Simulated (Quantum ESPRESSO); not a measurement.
# Be2C (Fm-3m): phonons against volume

Wanted: mode Grüneisen parameters of Be2C and a free-energy fit over volumes.

Measurements to reproduce:
- heat capacity C_P per formula unit 43.3 J/mol/K near room temperature (given in “High-Throughput Prediction of Finite-Temperature Properties using the Quasi-Harmonic Approximation”, 2016, arXiv:1603.06924)

Main program and level: Quantum ESPRESSO 7.5; DFT LDA, scalar-relativistic, plane waves, GBRV ultrasoft pseudopotentials.

The database entry behind the starting cell differs from later determinations by our own check (0.1 to 0.3 % short, probably kX units), so it need not match the best structure at ambient conditions.

## (1) The starting structure

It takes space group Fm-3m (No. 225, cubic). The conventional cell has a = 4.330 Å, b = 4.330 Å, c = 4.330 Å, α = 90.00°, β = 90.00°, γ = 90.00°. Nearest to Be lie 4 C at 1.87 Å. Nearest to C lie 8 Be at 1.87 Å. Farther neighbours are not listed.

## (2) A first coarse run

A cheap single point shows whether the cell is a metal or an insulator and how far it is from rest; that sets the k-mesh and the occupations of what follows.

Input file probe.in:

```
&CONTROL
  calculation = 'scf'
  prefix      = 'x'
  outdir      = './tmp'
  pseudo_dir  = './pseudo'
  tprnfor     = .true.
  tstress     = .true.
  verbosity   = 'high'
/
&SYSTEM
  ibrav       = 0
  nat         = 3
  ntyp        = 2
  ecutwfc     = 45.0
  ecutrho     = 270.0
  occupations = 'smearing'
  smearing    = 'gaussian'
  degauss     = 0.01
/
&ELECTRONS
  conv_thr         = 1.0d-07
  mixing_beta      = 0.7
  electron_maxstep = 100
/
ATOMIC_SPECIES
 Be      9.0122  Be.upf
 C      12.0110  C.upf
CELL_PARAMETERS angstrom
     0.000000000    2.165000000    2.165000000
     2.165000000    0.000000000    2.165000000
     2.165000000    2.165000000    0.000000000
ATOMIC_POSITIONS crystal
 Be     0.250000000   0.250000000   0.250000000
 Be     0.750000000   0.750000000   0.750000000
 C      0.000000000   0.000000000   0.000000000
K_POINTS automatic
 8 8 8 0 0 0
```

On the command line:

```console
$ OMP_NUM_THREADS=1 mpirun -n 8 pw.x -nk 8 -in probe.in > probe.out
```

The program printed:

```text
Program PWSCF v.7.5

     This program is part of the open-source Quantum ESPRESSO suite
     for quantum simulation of materials; please cite
         "P. Giannozzi et al., J. Phys.:Condens. Matter 21 395502 (2009);
         "P. Giannozzi et al., J. Phys.:Condens. Matter 29 465901 (2017);
         "P. Giannozzi et al., J. Chem. Phys. 152 154105 (2020);
     in publications or presentations arising from this work. More details at

     Message from routine setup:
     using ibrav=0 with symmetry is DISCOURAGED, use correct ibrav instead

     G-vector sticks info
     --------------------
     sticks:   dense  smooth     PW     G-vecs:    dense   smooth      PW
     Sum         625     421    139                10177     5601    1067

     Using Slab Decomposition

     bravais-lattice index     =            0
     lattice parameter (alat)  =       5.7859  a.u.
     unit-cell volume          =     136.9621 (a.u.)^3
     number of atoms/cell      =            3
     number of atomic types    =            2
     number of electrons       =        12.00
     number of Kohn-Sham states=           10
     kinetic-energy cutoff     =      45.0000  Ry
     charge density cutoff     =     270.0000  Ry
     scf convergence threshold =      1.0E-07
     mixing beta               =       0.7000
     number of iterations used =            8  plain     mixing
     Exchange-correlation= SLA  PZ   NOGX NOGC
                           (   1   1   0   0   0   0   0)

     celldm(1)=   5.785911  celldm(2)=   0.000000  celldm(3)=   0.000000
     celldm(4)=   0.000000  celldm(5)=   0.000000  celldm(6)=   0.000000

     crystal axes: (cart. coord. in units of alat)
               a(1) = (   0.000000   0.707107   0.707107 )
               a(2) = (   0.707107   0.000000   0.707107 )
               a(3) = (   0.707107   0.707107   0.000000 )

     reciprocal axes: (cart. coord. in units 2 pi/alat)
               b(1) = ( -0.707107  0.707107  0.707107 )
               b(2) = (  0.707107 -0.707107  0.707107 )
               b(3) = (  0.707107  0.707107 -0.707107 )

     PseudoPot. # 1 for Be read from file:
     ./pseudo/Be.upf
     Pseudo is Ultrasoft, Zval =  4.0
     Using radial grid of  769 points,  6 beta functions with:
                l(1) =   0
                l(2) =   0
                l(3) =   0
                l(4) =   1
                l(5) =   1
                l(6) =   2
     Q(r) pseudized with 10 coefficients,  rinner =    1.000   1.000   1.000
                                                       1.000   1.000

     PseudoPot. # 2 for C  read from file:
     ./pseudo/C.upf
     Pseudo is Ultrasoft + core correction, Zval =  4.0
     Using radial grid of  721 points,  4 beta functions with:
                l(1) =   0
                l(2) =   0
                l(3) =   1
                l(4) =   1
     Q(r) pseudized with  8 coefficients,  rinner =    1.100   1.100   1.100

     atomic species   valence    mass     pseudopotential
     Be                4.00     9.01220     Be( 1.00)
     C                 4.00    12.01100     C ( 1.00)

     48 Sym. Ops., with inversion, found

                                    s                        frac. trans.

      isym =  1     identity

 cryst.   s( 1) = (     1          0          0      )
                  (     0          1          0      )
                  (     0          0          1      )

 cart.    s( 1) = (  1.0000000 -0.0000000  0.0000000 )
                  ( -0.0000000  1.0000000  0.0000000 )
                  ( -0.0000000  0.0000000  1.0000000 )

      isym =  2     180 deg rotation - cart. axis [0,0,1]

 cryst.   s( 2) = (     0          1         -1      )
                  (     1          0         -1      )
                  (     0          0         -1      )

 cart.    s( 2) = ( -1.0000000  0.0000000  0.0000000 )
                  (  0.0000000 -1.0000000  0.0000000 )
                  (  0.0000000 -0.0000000  1.0000000 )

      isym =  3     180 deg rotation - cart. axis [0,1,0]

 cryst.   s( 3) = (     0         -1          1      )
                  (     0         -1          0      )
                  (     1         -1          0      )

 cart.    s( 3) = ( -1.0000000 -0.0000000 -0.0000000 )
                  (  0.0000000  1.0000000 -0.0000000 )
                  (  0.0000000  0.0000000 -1.0000000 )

      isym =  4     180 deg rotation - cart. axis [1,0,0]

 cryst.   s( 4) = (    -1          0          0      )
                  (    -1          0          1      )
                  (    -1          1          0      )

 cart.    s( 4) = (  1.0000000  0.0000000 -0.0000000 )
                  ( -0.0000000 -1.0000000 -0.0000000 )
                  ( -0.0000000 -0.0000000 -1.0000000 )

      isym =  5     180 deg rotation - cart. axis [1,1,0]

 cryst.   s( 5) = (    -1          0          1      )
[...]
cart.    s( 5) = ( -0.0000000  1.0000000 -0.0000000 )
[...]
isym =  6     180 deg rotation - cart. axis [1,-1,0]

 cryst.   s( 6) = (     0         -1          0      )
[...]
cart.    s( 6) = (  0.0000000 -1.0000000 -0.0000000 )
[...]
isym =  7      90 deg rotation - cart. axis [0,0,-1]

 cryst.   s( 7) = (     0          1          0      )
[...]
cart.    s( 7) = (  0.0000000  1.0000000  0.0000000 )
[...]
isym =  8      90 deg rotation - cart. axis [0,0,1]

 cryst.   s( 8) = (     1          0         -1      )
[...]
cart.    s( 8) = ( -0.0000000 -1.0000000  0.0000000 )
[...]
isym =  9     180 deg rotation - cart. axis [1,0,1]

 cryst.   s( 9) = (    -1          1          0      )
[...]
cart.    s( 9) = (  0.0000000  0.0000000  1.0000000 )
[...]
isym = 10     180 deg rotation - cart. axis [-1,0,1]

 cryst.   s(10) = (     0          0         -1      )
[...]
cart.    s(10) = ( -0.0000000  0.0000000 -1.0000000 )
[...]
isym = 11      90 deg rotation - cart. axis [0,1,0]

 cryst.   s(11) = (     0          0          1      )
[...]
cart.    s(11) = ( -0.0000000 -0.0000000  1.0000000 )
[...]
isym = 12      90 deg rotation - cart. axis [0,-1,0]

 cryst.   s(12) = (     1         -1          0      )
[...]
cart.    s(12) = (  0.0000000 -0.0000000 -1.0000000 )
[...]
isym = 13     180 deg rotation - cart. axis [0,1,1]

[...]
occupation numbers
[...]
k = 0.3536 0.0000 0.0000 (   713 PWs)   bands (ev):

[...]
occupation numbers
[...]
k = 0.4419 0.0884-0.0884 (   697 PWs)   bands (ev):

[...]
occupation numbers
[...]
k =-0.1768-0.5303 0.5303 (   701 PWs)   bands (ev):

[...]
occupation numbers
[...]
k =-0.0884-0.4419 0.4419 (   700 PWs)   bands (ev):

[...]
occupation numbers
[...]
k = 0.0000-0.3536 0.3536 (   688 PWs)   bands (ev):

[...]
k = 0.5303-0.0000 0.0000 (   700 PWs)   bands (ev):

[...]
k =-0.0884-0.6187 0.6187 (   704 PWs)   bands (ev):

[...]
k = 0.0000-0.5303 0.5303 (   706 PWs)   bands (ev):

[...]
k =-0.7071 0.0000 0.0000 (   692 PWs)   bands (ev):

[...]
k = 0.3536 0.1768 0.0000 (   700 PWs)   bands (ev):

[...]
occupation numbers
[...]
k =-0.2652-0.4419 0.6187 (   698 PWs)   bands (ev):

[...]
occupation numbers
[...]
k =-0.1768-0.3536 0.5303 (   702 PWs)   bands (ev):

[...]
occupation numbers
[...]
k =-0.1768-0.5303 0.7071 (   691 PWs)   bands (ev):

[...]
occupation numbers
[...]
k =-0.0884-0.4419 0.6187 (   705 PWs)   bands (ev):

   -87.9827 -87.9776  -1.3698   2.8104   4.3663   5.2244  14.2908  18.1332
    18.6660  21.6829

     occupation numbers
     1.0000   1.0000   1.0000   1.0000   1.0000   1.0000   0.0000   0.0000
     0.0000   0.0000

          k = 0.0000-0.3536 0.5303 (   701 PWs)   bands (ev):

   -87.9821 -87.9782  -1.5619   2.7362   4.2668   5.9160  15.0514  17.5971
    18.9360  21.4079

     occupation numbers
     1.0000   1.0000   1.0000   1.0000   1.0000   1.0000   0.0000   0.0000
     0.0000   0.0000

          k =-0.7071 0.1768-0.0000 (   706 PWs)   bands (ev):

   -87.9848 -87.9754  -1.2833   3.3625   4.2410   4.7144  12.7753  16.6686
    20.9127  22.8670

     occupation numbers
     1.0000   1.0000   1.0000   1.0000   1.0000   1.0000   0.0000   0.0000
     0.0000   0.0000

          k =-0.7071 0.3536 0.0000 (   700 PWs)   bands (ev):

   -87.9801 -87.9801  -1.1008   3.5494   3.9708   3.9708  15.5001  17.9442
    19.3398  19.3398

     occupation numbers
     1.0000   1.0000   1.0000   1.0000   1.0000   1.0000   0.0000   0.0000
     0.0000   0.0000

     the Fermi energy is    10.3972 ev

!    total energy              =     -67.58149012 Ry
     estimated scf accuracy    <       0.00000001 Ry
     smearing contrib. (-TS)   =      -0.00000000 Ry
     internal energy E=F+TS    =     -67.58149012 Ry

     The total energy is F=E-TS. E is the sum of the following terms:
     one-electron contribution =     -27.06049084 Ry
     hartree contribution      =      10.35460770 Ry
     xc contribution           =     -13.44594546 Ry
     ewald contribution        =     -37.42966153 Ry

     convergence has been achieved in   8 iterations

     Forces acting on atoms (cartesian axes, Ry/au):

     atom    1 type  1   force =     0.00000000    0.00000000    0.00000000
     atom    2 type  1   force =     0.00000000   -0.00000000   -0.00000000
     atom    3 type  2   force =    -0.00000000   -0.00000000   -0.00000000
     The non-local contrib.  to forces
     atom    1 type  1   force =    -0.00000000    0.00000000   -0.00000000
     atom    2 type  1   force =     0.00000000   -0.00000000    0.00000000
     atom    3 type  2   force =     0.00000000    0.00000000    0.00000000
     The ionic contribution  to forces
     atom    1 type  1   force =     0.00000000    0.00000000    0.00000000
     atom    2 type  1   force =    -0.00000000    0.00000000    0.00000000
     atom    3 type  2   force =     0.00000000    0.00000000    0.00000000
     The local contribution  to forces
     atom    1 type  1   force =    -0.00000000   -0.00000000   -0.00000000
     atom    2 type  1   force =    -0.00000000   -0.00000000   -0.00000000
     atom    3 type  2   force =     0.00000000    0.00000000    0.00000000
     The core correction contribution to forces
     atom    1 type  1   force =     0.00000000    0.00000000    0.00000000
     atom    2 type  1   force =     0.00000000    0.00000000    0.00000000
     atom    3 type  2   force =     0.00000000    0.00000000    0.00000000
     The Hubbard contrib.    to forces
     atom    1 type  1   force =     0.00000000    0.00000000    0.00000000
     atom    2 type  1   force =     0.00000000    0.00000000    0.00000000
     atom    3 type  2   force =     0.00000000    0.00000000    0.00000000
     The SCF correction term to forces
     atom    1 type  1   force =    -0.00000000   -0.00000000    0.00000000
     atom    2 type  1   force =     0.00000000    0.00000000   -0.00000000
     atom    3 type  2   force =    -0.00000000    0.00000000   -0.00000000

     Total force =     0.000000     Total SCF correction =     0.000000

     Computing stress (Cartesian axis) and pressure

          total   stress  (Ry/bohr**3)                   (kbar)     P=      -85.32
  -0.00058001   0.00000000   0.00000000          -85.32        0.00        0.00
   0.00000000  -0.00058001   0.00000000            0.00      -85.32        0.00
   0.00000000   0.00000000  -0.00058001            0.00        0.00      -85.32

     kinetic stress (kbar)  10167.76     -0.00     -0.00
                               -0.00  10167.76     -0.00
                               -0.00     -0.00  10167.76

     local   stress (kbar)   4510.53     -0.00     -0.00
                               -0.00   4510.53     -0.00
                               -0.00     -0.00   4510.53

     nonloc. stress (kbar)   -576.44      0.00     -0.00
                                0.00   -576.44     -0.00
                               -0.00     -0.00   -576.44

     hartree stress (kbar)   3707.15     -0.00      0.00
                               -0.00   3707.15      0.00
                                0.00      0.00   3707.15

     exc-cor stress (kbar)  -4342.38      0.00      0.00
                                0.00  -4342.38      0.00
                                0.00      0.00  -4342.38

     corecor stress (kbar)   -151.42      0.00     -0.00
                                0.00   -151.42     -0.00
                               -0.00     -0.00   -151.42

     ewald   stress (kbar) -13400.53      0.00      0.00
                                0.00 -13400.53      0.00
                                0.00      0.00 -13400.53

     hubbard stress (kbar)      0.00      0.00      0.00
                                0.00      0.00      0.00
                                0.00      0.00      0.00

     DFT-D   stress (kbar)      0.00      0.00      0.00
[...]
XDM     stress (kbar)      0.00      0.00      0.00
[...]
dft-nl  stress (kbar)      0.00      0.00      0.00
                                0.00      0.00      0.00
                                0.00      0.00      0.00

     TS-vdW  stress (kbar)      0.00      0.00      0.00
                                0.00      0.00      0.00
                                0.00      0.00      0.00

     MDB     stress (kbar)      0.00      0.00      0.00
                                0.00      0.00      0.00
                                0.00      0.00      0.00

     3D-RISM stress (kbar)      0.00      0.00      0.00
                                0.00      0.00      0.00
                                0.00      0.00      0.00

     Writing all to output data dir ./tmp/x.save/ :
     XML data file, charge density, pseudopotentials, collected wavefunctions

   JOB DONE.
```

The job ended after 1.2 s (8 MPI ranks of Arm Neoverse V2, shared host).

This step gave:

* volume per atom: 6.765 Å³
* pressure: -8.532 GPa
* gap on the k-mesh: 1.182 eV

The start is under -8.5 GPa at this level and looks like an insulator or semiconductor on this mesh.

(Continued in part 2 of 10.)

[Logs are printed without paths, hosts, clocks, repeated set-up lines and the standing remarks that a program may print on its own settings, such as how far it seeks lower states.]

[Hosts, paths, dates, database ids (printed as entryN), source tags and the programs' standing remarks are cut or masked in the printed files.]

[A step with changed settings may run another functional than the one named; its input shows which.]

[Of the runs on displaced cells, only some may be shown.]
